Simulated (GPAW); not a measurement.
# InHO2 (Pnnm): the O K absorption edge, part 2 of 3

What does one-electron theory with a core hole give for the O K edge of InHO2 (Pnnm)?

GPAW 26.7.0; X-ray absorption from dipole matrix elements to empty bands, plane-wave PAW LDA.

So far. Step 2 (The field without a hole): The mesh shows a gap of 1.90 eV, so the hole is first treated in a charged cell, without the excited electron. Step 3 (Spectrum without a core hole, O atom 3): Main maxima below 24 eV (height): 4.1 eV (1.82), 8.8 eV (2.30) and 12.0 eV (1.79). A K edge sees empty p states on the absorber.

### Step 5. Spectrum with FCH, O atom 3

The holes are 7.0 Å apart. In GPAW the data set carries the hole's charge, so charge=0 means a charged cell and charge=-1 a neutral one. The excited electron is left out and a uniform background balances the charge. After the field has converged, empty bands are computed with the density fixed and the dipole matrix elements are summed.

Input file xas.py:

```python
import numpy as np
from ase import Atoms
from ase.parallel import parprint, paropen
from gpaw import GPAW, PW, FermiDirac, Mixer, MixerDif, setup_paths
from gpaw.test import gen
setup_paths.insert(0, '.')
gen('O', name='fch1s', xcname='LDA', corehole=(1, 0, 1), write_xml=True)
from gpaw.mpi import world
world.barrier()

atoms = Atoms('In8O16H8',
    cell=[[-4.52393272, 5.28057867, 0],
     [-4.52393272, -5.28057867, 0],
     [4.52393272, 0, 6.57701078]],
    scaled_positions=[[0, 0, 0],
     [0.5, 0.5, 0],
     [0.25, 0.25, 0.5],
     [0.75, 0.75, 0.5],
     [0.125, 0.625, 0.25],
     [0.625, 0.125, 0.25],
     [0.375, 0.875, 0.75],
     [0.875, 0.375, 0.75],
     [0.92548772, 0.29485635, 0],
     [0.42548772, 0.79485635, 0],
     [0.17548772, 0.54485635, 0.5],
     [0.67548772, 0.04485635, 0.5],
     [0.07451228, 0.70514365, 0],
     [0.57451228, 0.20514365, 0],
     [0.32451228, 0.95514365, 0.5],
     [0.82451228, 0.45514365, 0.5],
     [0.83014365, 0.69951228, 0.25],
     [0.33014365, 0.19951228, 0.25],
     [0.08014365, 0.94951228, 0.75],
     [0.58014365, 0.44951228, 0.75],
     [0.41985635, 0.55048772, 0.25],
     [0.91985635, 0.05048772, 0.25],
     [0.66985635, 0.80048772, 0.75],
     [0.16985635, 0.30048772, 0.75],
     [0.25, 0.75, 0],
     [0.75, 0.25, 0],
     [0.5, 0, 0.5],
     [0, 0.5, 0.5],
     [0.875, 0.875, 0.25],
     [0.375, 0.375, 0.25],
     [0.125, 0.125, 0.75],
     [0.625, 0.625, 0.75]],
    pbc=True)
atoms.calc = calc = GPAW(legacy_gpaw=True, mode=PW(500), xc='LDA', setups={8: 'fch1s'},
    kpts={'size': (3, 3, 3), 'gamma': True}, occupations=FermiDirac(0.02),
    charge=0, mixer=Mixer(0.1, 5, 50), maxiter=150,
    convergence={'density': 0.0001}, txt='scf.txt')
energy = atoms.get_potential_energy() + calc.get_reference_energy()
ef = calc.get_fermi_level()
out = dict(energy=energy, fermi=ef, forces=atoms.get_forces().tolist())
parprint(f'all-electron energy {energy:.4f} eV, Fermi level {ef:.4f} eV')
ev = np.array([[calc.get_eigenvalues(k, s) for k in range(len(calc.get_ibz_k_points()))] for s in range(calc.get_number_of_spins())])
out['homo'], out['lumo'], out['counts'] = ev[ev < ef].max(), ev[ev > ef].min(), sorted(set((ev < ef).sum((0, 2)).tolist()))
out['filled'] = (ev[:, 0] < ef).sum(1).tolist()

from ase.units import Ha
from gpaw.xas import dipole_matrix_elements
nb = int(calc.get_number_of_electrons() / 2) + 189
top, nb = nb, nb + 8 + nb // 12
nscf = calc.fixed_density(kpts={'size': (4, 4, 4), 'gamma': True}, nbands=nb,
    convergence={'bands': top, 'eigenstates': 1e-5}, maxiter=60, txt='nscf.txt')
cell = atoms.cell.array
ops = [cell.T @ U.T @ np.linalg.inv(cell.T) for U in nscf.wfs.kd.symmetry.op_scc]
filled = [104]  # bands filled in the ground state, by spin
E = np.arange(-6, 34, 0.1)
fwhm = np.interp(E, [4, 25], [0.9, 3.5])
Y, X, zero, highest = 0, 0, 1e9, 1e9
for spin in range(nscf.get_number_of_spins()):
    wfs = nscf.wfs
    A = dipole_matrix_elements(wfs.setups[8])
    eps = np.zeros((wfs.kd.nibzkpts, nb))
    d = np.zeros((3, A.shape[1], wfs.kd.nibzkpts, nb), complex)
    for kpt in wfs.kpt_u:
        if kpt.s == spin and 8 in kpt.P_ani:
            eps[kpt.k] = kpt.eps_n * Ha
            d[:, :, kpt.k] = (kpt.weight * wfs.nspins / 2) ** 0.5 * np.inner(A, kpt.P_ani[8])
    world.sum(eps)
    world.sum(d)
    T = np.einsum('amkn,bmkn->abkn', d, d.conj()).real
    T = sum(np.einsum('ai,ijkn,bj->abkn', R, T, R) for R in ops) / len(ops)
    empty = np.ones_like(eps, bool) & (np.arange(nb) >= filled[spin])
    zero, highest = min(zero, eps[empty].min()), min(highest, eps[:, top - 1].min())
    lines = [(eps, T, empty)] if spin == 0 else lines + [(eps, T, empty)]
for eps, T, empty in lines:
    f = np.einsum('aakn->akn', T).reshape(3, -1)
    x = eps.ravel() - zero
    w = np.interp(x, E, fwhm) / 2.35482
    g = np.exp(-0.5 * ((E[:, None] - x) / w) ** 2) / (w * (2 * np.pi) ** 0.5)
    Y = Y + (f * empty.ravel()) @ g.T
    X = X + (f * ~empty.ravel()) @ g.T
out.update(E=E.round(2).tolist(), xas=Y.tolist(), xes=X.tolist(), zero=zero, valid=highest - zero, nk=len(eps), nb=nb)
for i in range(0, len(E), 10):
    parprint(f'{E[i]:7.2f}', *(f'{v:10.3e}' for v in Y[:, i]))
import json
with paropen('out.json', 'w') as f:
    json.dump(out, f)
```

Command:

```sh
OMP_NUM_THREADS=1 mpirun -n 4 gpaw python xas.py
```

Numbers of over 12 decimals in the logs are rounded to 6 here.

What it wrote:

```text
Input parameters:
  convergence: {density: 0.0001}
  kpts: {gamma: True,
         size: (3, 3, 3)}
  maxiter: 150
  mixer: {backend: pulay,
          beta: 0.1,
          method: separate,
          nmaxold: 5,
          weight: 50}
  mode: {ecut: 500.0,
         name: pw}
  occupations: {fixmagmom: False,
                name: fermi-dirac,
                width: 0.02}
  setups: {8: fch1s}

Initialize ...

[... PAW data sets ...]

Reference energy: -1310667.217408  # eV

Spin-paired calculation

[... convergence settings ...]
Symmetries present (total): 2
  [... symmetry matrices ...]

27 k-points: 3 x 3 x 3 Monkhorst-Pack grid
10 k-points in the irreducible part of the Brillouin zone
       k-points in crystal coordinates                weights
   0:     0.00000000    0.00000000    0.00000000          1/27
   1:     0.00000000    0.00000000    0.33333333          2/27
   2:     0.00000000    0.33333333    0.00000000          4/27
   3:     0.00000000    0.33333333    0.33333333          2/27
   4:     0.33333333   -0.33333333    0.00000000          2/27
   5:     0.33333333   -0.33333333    0.33333333          4/27
   6:     0.33333333    0.00000000    0.00000000          4/27
   7:     0.33333333    0.00000000    0.33333333          2/27
   8:     0.33333333    0.33333333   -0.33333333          2/27
   9:     0.33333333    0.33333333    0.33333333          4/27

Wave functions: Plane wave expansion
  Cutoff energy: 500.000 eV
  Number of coefficients (min, max): 7952, 8017
  Pulay-stress correction: 0.000000 eV/Ang^3 (de/decut=0.000000)
  Using FFTW library
  Wavefunction extrapolation:
    Improved wavefunction reuse through dual PAW basis

Occupation numbers: Fermi-Dirac:
  width: 0.0200  # eV

Eigensolver
   Davidson(niter=2)

Densities:
  Coarse grid: 42*42*42 grid
  Fine grid: 84*84*84 grid
  Total Charge: 1.000000

Density mixing:
  Method: separate
  Backend: pulay
  Linear mixing parameter: 0.1
  old densities: 5
  Width of damping distribution: 1.1
  Damping of long wavelength oscillations: 50

[... Hamiltonian set-up ...]
Number of atoms: 32
Number of atomic orbitals: 144
Number of bands in calculation: 129
Number of valence electrons: 208
Bands to converge: occupied

... initialized

Initializing position-dependent things.

Density initialized from atomic densities
Creating initial wave functions:
  129 bands from LCAO basis set

                       In
                     H  O O     H
                  OO        HO
               In  InO     In
                     O In
             O         OOH
          H    OOHOO H
                   In
               In          In
            O H
                O

Atomic positions and initial magnetic moments

Positions:
   0 In     0.000000    0.000000    0.000000    ( 0.0000,  0.0000,  0.0000)
   1 In    -4.523933    0.000000    0.000000    ( 0.0000,  0.0000,  0.0000)
   2 In     0.000000    0.000000    3.288505    ( 0.0000,  0.0000,  0.0000)
   3 In    -4.523933   -0.000000    3.288505    ( 0.0000,  0.0000,  0.0000)
   4 In    -2.261966   -2.640289    1.644253    ( 0.0000,  0.0000,  0.0000)
   5 In    -2.261966    2.640289    1.644253    ( 0.0000,  0.0000,  0.0000)
   6 In    -2.261966   -2.640289    4.932758    ( 0.0000,  0.0000,  0.0000)
[...]
29 H     -2.261966   -0.000000    1.644253    ( 0.0000,  0.0000,  0.0000)
  30 H      2.261966    0.000000    4.932758    ( 0.0000,  0.0000,  0.0000)
  31 H     -2.261966    0.000000    4.932758    ( 0.0000,  0.0000,  0.0000)

Unit cell:
           periodic     x           y           z      points  spacing
  1. axis:    yes   -4.523933    5.280579    0.000000    42     0.1450
  2. axis:    yes   -4.523933   -5.280579    0.000000    42     0.1450
  3. axis:    yes    4.523933    0.000000    6.577011    42     0.1566

  Lengths:   6.953451   6.953451   7.982671
  Angles:  111.636015 111.636015  98.825909

Effective grid spacing dv^(1/3) = 0.1619

iter:   1  -240.848434
iter:   2  -229.060558   -1.10  -0.94
iter:   3  -215.387070   -0.51  -1.04
iter:   4  -214.952464   -2.07  -1.40
iter:   5  -214.778366   -2.20  -1.56
iter:   6  -214.668479   -2.53  -2.21
iter:   7  -214.607324   -3.15  -2.29
iter:   8  -214.605506c  -4.17  -2.63
iter:   9  -214.602388c  -4.21  -2.81
iter:  10  -214.601937c  -4.85  -3.11
iter:  11  -214.601761c  -5.69  -3.39
iter:  12  -214.601726c  -5.93  -3.55
iter:  13  -214.601739c  -6.27  -3.68
iter:  14  -214.601734c  -6.50  -3.93
iter:  15  -214.601726c  -6.93  -4.05c
iter:  16  -214.601715c  -6.74  -4.11c
iter:  17  -214.601715c  -7.78c -4.69c

Converged after 17 iterations.

Dipole moment: (0.198547, 0.384608, -0.000000) |e|*Ang

Energy contributions relative to reference atoms: (reference = -1310667.217408)

Kinetic:       +265.728858
Potential:     -266.217913
External:        +0.000000
XC:            -214.172308
Entropy (-ST):   -0.000000
Local:           +0.059648
SIC:             +0.000000
--------------------------
Free energy:   -214.601715
Extrapolated:  -214.601715

Showing only first 2 kpts
 Kpt  Band  Eigenvalues  Occupancy
  0   102      4.32811    2.00000
  0   103      4.45928    2.00000
  0   104      6.19860    0.00000
  0   105      9.86092    0.00000

  1   102      4.29081    2.00000
  1   103      4.36696    2.00000
  1   104      7.31299    0.00000
[...]
Fermi level: 5.08840

Gap: 1.739 eV
Transition (v -> c):
  (s=0, k=0, n=103, [0.00, 0.00, 0.00]) -> (s=0, k=0, n=104, [0.00, 0.00, 0.00])
No difference between direct/indirect transitions

Forces in eV/Ang:
  0 In    1.09587    1.97762    0.00000
  1 In   -0.16494   -0.44561    0.00000
  2 In    0.06319    0.10066    0.01758
  3 In    0.06319    0.10066   -0.01758
  4 In   -1.45507   -0.77017    1.89487
  5 In    0.21899    0.09716    0.24398
  6 In    0.21899    0.09716   -0.24398
[...]
29 H    -0.06685    0.07359    0.09865
 30 H    -0.06685    0.07359   -0.09865
 31 H     0.00571    0.06015    0.07152
Scalar-relativistic atomic LDA calculation for O (Oxygen, Z=8)
Core hole in 1s state (1s occupation: 1.0)
300 radial gridpoints.
|------------------------------------------------|
|------------------------------------------------|
[... the atom generator's iteration count ...]

Energy contributions:
-------------------------
Kinetic:      +54.046737
XC:            -5.876031
Potential:   -102.458324
-------------------------
Total:        -54.287618

state      eigenvalue         ekin         rmax
-----------------------------------------------
1s^1.0 :   -21.731873    30.611423        0.127
2s^2.0 :    -1.594915     4.066245        0.801
2p^4.0 :    -1.067100     3.825706        0.682
-----------------------------------------------
(units: Bohr and Hartree)

Generating PAW setup
Kinetic energy of the core from tauc = 30.636371
Cutoffs:
rc(s)=1.300
rc(p)=1.130
rc(d)=1.170
rc(vbar)=1.300
rc(comp)=1.260
rc(nct)=1.300

Kinetic energy of the core states: 30.611423
Charge: 1.0
Core electrons: 1.0
Valence electrons: 6.0
Pseudo-core charge: 0.000198
Shape function alpha=6.299
Pseudo-electron charge 5.280306
state    eigenvalue         norm
--------------------------------
2s(2) :    -1.594915     1.065643
*s    :    -0.594915
2p(4) :    -1.067100     0.787205
*p    :    -0.067100
*d    :     0.000000
--------------------------------

Diagonalizing with gridspacing h=0.050

state   all-electron     PAW
-------------------------------
2s:      -1.594915    -1.596334
2p:      -1.067100    -1.073375
*d:                   -0.060686
*f:                   -0.013559
-------------------------------
<dir> UserWarning: Initial realspace grid (36,36,42) inconsistent with symmetries.
  warnings.warn(
<dir> UserWarning: Using symmetrized grid: (42,42,42).

  warnings.warn('Using symmetrized grid: ({},{},{}).\n'.format(*N_c))
<dir> UserWarning: Initial realspace grid (36,36,42) inconsistent with symmetries.
  warnings.warn(
<dir> UserWarning: Using symmetrized grid: (42,42,42).

  warnings.warn('Using symmetrized grid: ({},{},{}).\n'.format(*N_c))
<dir> UserWarning: Initial realspace grid (36,36,42) inconsistent with symmetries.
  warnings.warn(
<dir> UserWarning: Initial realspace grid (36,36,42) inconsistent with symmetries.
  warnings.warn(
<dir> UserWarning: Using symmetrized grid: (42,42,42).

  warnings.warn('Using symmetrized grid: ({},{},{}).\n'.format(*N_c))
<dir> UserWarning: Using symmetrized grid: (42,42,42).

  warnings.warn('Using symmetrized grid: ({},{},{}).\n'.format(*N_c))
all-electron energy -1310881.8191 eV, Fermi level 5.0884 eV
[...]
31.00  4.955e-05  6.250e-05  4.210e-05
  32.00  4.943e-05  5.303e-05  4.780e-05
  33.00  4.861e-05  4.462e-05  4.799e-05
```

Wall time 12 min (4 MPI ranks of Arm Neoverse V2, shared host); peak memory 0.94 GiB.

The O K spectrum, O atom 3, full core hole (charged cell) (energy from the lowest empty level; intensity scaled to a mean of 1 over the first 20 eV; polarised curves are means over the symmetry-equivalent atoms):

```tsv
E (eV)	isotropic	ε ∥ x	ε ∥ y	ε ∥ z
-2.00	0.00	0.00	0.00	0.00
-1.25	0.00	0.00	0.00	0.00
-0.50	0.00	0.00	0.00	0.00
0.25	0.01	0.02	0.01	0.01
1.00	0.07	0.09	0.06	0.05
1.75	0.24	0.31	0.21	0.20
2.50	0.77	0.69	0.71	0.91
3.25	2.15	1.54	2.11	2.79
4.00	1.89	1.12	1.87	2.66
4.75	0.92	0.70	0.98	1.08
5.50	0.75	0.68	0.66	0.92
6.25	1.31	1.01	1.18	1.75
7.00	1.78	1.42	1.91	2.01
7.75	2.25	2.30	2.50	1.95
8.50	2.41	3.03	2.59	1.61
9.25	2.27	3.49	2.36	0.97
10.00	2.13	3.70	2.01	0.69
10.75	1.51	2.64	1.32	0.56
11.50	0.90	1.45	0.81	0.45
12.25	0.63	0.89	0.59	0.39
13.00	0.46	0.55	0.44	0.37
13.75	0.38	0.32	0.39	0.42
14.50	0.42	0.25	0.42	0.58
15.25	0.49	0.27	0.47	0.71
16.00	0.49	0.30	0.50	0.67
16.75	0.46	0.33	0.50	0.54
17.50	0.45	0.39	0.50	0.45
18.25	0.48	0.47	0.51	0.46
19.00	0.51	0.53	0.51	0.49
19.75	0.54	0.56	0.52	0.54
20.50	0.58	0.58	0.56	0.60
21.25	0.66	0.63	0.63	0.70
22.00	0.76	0.71	0.73	0.85
22.75	0.89	0.80	0.84	1.04
23.50	1.03	0.87	0.95	1.27
24.25	1.16	0.91	1.05	1.52
25.00	1.25	0.93	1.12	1.70
25.75	1.29	0.94	1.16	1.76
26.50	1.26	0.96	1.17	1.64
27.25	1.16	0.95	1.17	1.37
28.00	1.05	0.92	1.18	1.04
28.75	0.94	0.88	1.18	0.77
29.50	0.88	0.84	1.17	0.62
30.25	0.85	0.82	1.11	0.61
31.00	0.84	0.81	1.02	0.69
31.75	0.83	0.81	0.90	0.76
```

Main maxima below 24 eV (height): 3.5 eV (2.41), 8.3 eV (2.43) and 15.7 eV (0.50). 

The hole costs E(hole) − E(ground) = 527.49 eV, and the lowest empty level of the hole cell on the spectrum's mesh lies at 6.20 eV, which puts the zero at 533.69 eV. One term is added: -8.83 eV, since the hole is spin-paired here and a spin-polarised one costs that much less in the free atom (computed apart). The photon energy is then 524.86 eV. The functional and the charged cell's background leave an error in such absolute values: in the free atom LDA prices this hole 4.1 eV below PBE (computed apart), and PBE is itself good to a few eV.

### Step 6. Excitation energy, O atom 3

With the excited electron kept in the cell the system stays neutral, and the energy difference is an excitation energy by itself. In a small cell that electron takes up a good share of the lowest empty band, or all of one, which shifts the value from the true onset.

Changed against the first core-hole run: core hole to XCH, with the smearing that suits a partly filled band.

Input file scf.py:

```python
import numpy as np
from ase import Atoms
from ase.parallel import parprint, paropen
from gpaw import GPAW, PW, FermiDirac, Mixer, MixerDif, setup_paths
from gpaw.test import gen
setup_paths.insert(0, '.')
gen('O', name='fch1s', xcname='LDA', corehole=(1, 0, 1), write_xml=True)
from gpaw.mpi import world
world.barrier()

atoms = Atoms('In8O16H8',
    cell=[[-4.52393272, 5.28057867, 0],
     [-4.52393272, -5.28057867, 0],
     [4.52393272, 0, 6.57701078]],
    scaled_positions=[[0, 0, 0],
     [0.5, 0.5, 0],
     [0.25, 0.25, 0.5],
     [0.75, 0.75, 0.5],
     [0.125, 0.625, 0.25],
     [0.625, 0.125, 0.25],
     [0.375, 0.875, 0.75],
     [0.875, 0.375, 0.75],
     [0.92548772, 0.29485635, 0],
     [0.42548772, 0.79485635, 0],
     [0.17548772, 0.54485635, 0.5],
     [0.67548772, 0.04485635, 0.5],
     [0.07451228, 0.70514365, 0],
     [0.57451228, 0.20514365, 0],
     [0.32451228, 0.95514365, 0.5],
     [0.82451228, 0.45514365, 0.5],
     [0.83014365, 0.69951228, 0.25],
     [0.33014365, 0.19951228, 0.25],
     [0.08014365, 0.94951228, 0.75],
     [0.58014365, 0.44951228, 0.75],
     [0.41985635, 0.55048772, 0.25],
     [0.91985635, 0.05048772, 0.25],
     [0.66985635, 0.80048772, 0.75],
     [0.16985635, 0.30048772, 0.75],
     [0.25, 0.75, 0],
     [0.75, 0.25, 0],
     [0.5, 0, 0.5],
     [0, 0.5, 0.5],
     [0.875, 0.875, 0.25],
     [0.375, 0.375, 0.25],
     [0.125, 0.125, 0.75],
     [0.625, 0.625, 0.75]],
    pbc=True)
atoms.calc = calc = GPAW(legacy_gpaw=True, mode=PW(500), xc='LDA', setups={8: 'fch1s'},
    kpts={'size': (3, 3, 3), 'gamma': True}, occupations=FermiDirac(0.04),
    charge=-1, mixer=Mixer(0.1, 5, 50), maxiter=150,
    convergence={'density': 0.0001}, txt='scf.txt')
energy = atoms.get_potential_energy() + calc.get_reference_energy()
ef = calc.get_fermi_level()
out = dict(energy=energy, fermi=ef, forces=atoms.get_forces().tolist())
parprint(f'all-electron energy {energy:.4f} eV, Fermi level {ef:.4f} eV')
ev = np.array([[calc.get_eigenvalues(k, s) for k in range(len(calc.get_ibz_k_points()))] for s in range(calc.get_number_of_spins())])
out['homo'], out['lumo'], out['counts'] = ev[ev < ef].max(), ev[ev > ef].min(), sorted(set((ev < ef).sum((0, 2)).tolist()))
out['filled'] = (ev[:, 0] < ef).sum(1).tolist()
import json
with paropen('out.json', 'w') as f:
    json.dump(out, f)
```

Command:

```sh
OMP_NUM_THREADS=1 mpirun -n 4 gpaw python scf.py
```

What it wrote:

```text
Input parameters:
  charge: -1
  convergence: {density: 0.0001}
  kpts: {gamma: True,
         size: (3, 3, 3)}
  maxiter: 150
  mixer: {backend: pulay,
          beta: 0.1,
          method: separate,
          nmaxold: 5,
          weight: 50}
  mode: {ecut: 500.0,
         name: pw}
  occupations: {fixmagmom: False,
                name: fermi-dirac,
                width: 0.04}
  setups: {8: fch1s}

Initialize ...

[...]
warnings.warn(
<dir> UserWarning: Using symmetrized grid: (42,42,42).

  warnings.warn('Using symmetrized grid: ({},{},{}).\n'.format(*N_c))
<dir> UserWarning: Using symmetrized grid: (42,42,42).

  warnings.warn('Using symmetrized grid: ({},{},{}).\n'.format(*N_c))
<dir> UserWarning: Using symmetrized grid: (42,42,42).

  warnings.warn('Using symmetrized grid: ({},{},{}).\n'.format(*N_c))
all-electron energy -1310874.4248 eV, Fermi level 7.8953 eV
[key lines of the parts left out:]
Converged after 17 iterations.
Dipole moment: (0.177600, 0.371263, -0.000000) |e|*Ang
Free energy:   -207.210194
Fermi level: 7.89528
```

Wall time 2 min (4 MPI ranks); peak memory 0.41 GiB; 8.1 min of CPU time.

The total-energy difference is 534.88 eV. With the free-atom term of -8.83 eV for this edge, the photon energy is 526.05 eV.

[end of part 2 of 3]

[Banner, clock and machine lines of the logs are left out without a mark of their own.]

[Logs are printed without paths, hosts, clocks, repeated set-up lines and the standing remarks that a program may print on its own settings, such as how far it seeks lower states.]

[Hosts, paths, dates, database ids (printed as entryN), source tags and the programs' standing remarks are cut or masked in the printed files.]

[Lists of maxima count a maximum above −3 eV only where it reaches 4 % of the highest in the window and stands out from its surroundings by 2 % of it (1.5 % where it reaches 55 %); shoulders and weaker maxima are passed over, and of the rest the first, up to two pre-edge ones and the few strongest are named.]
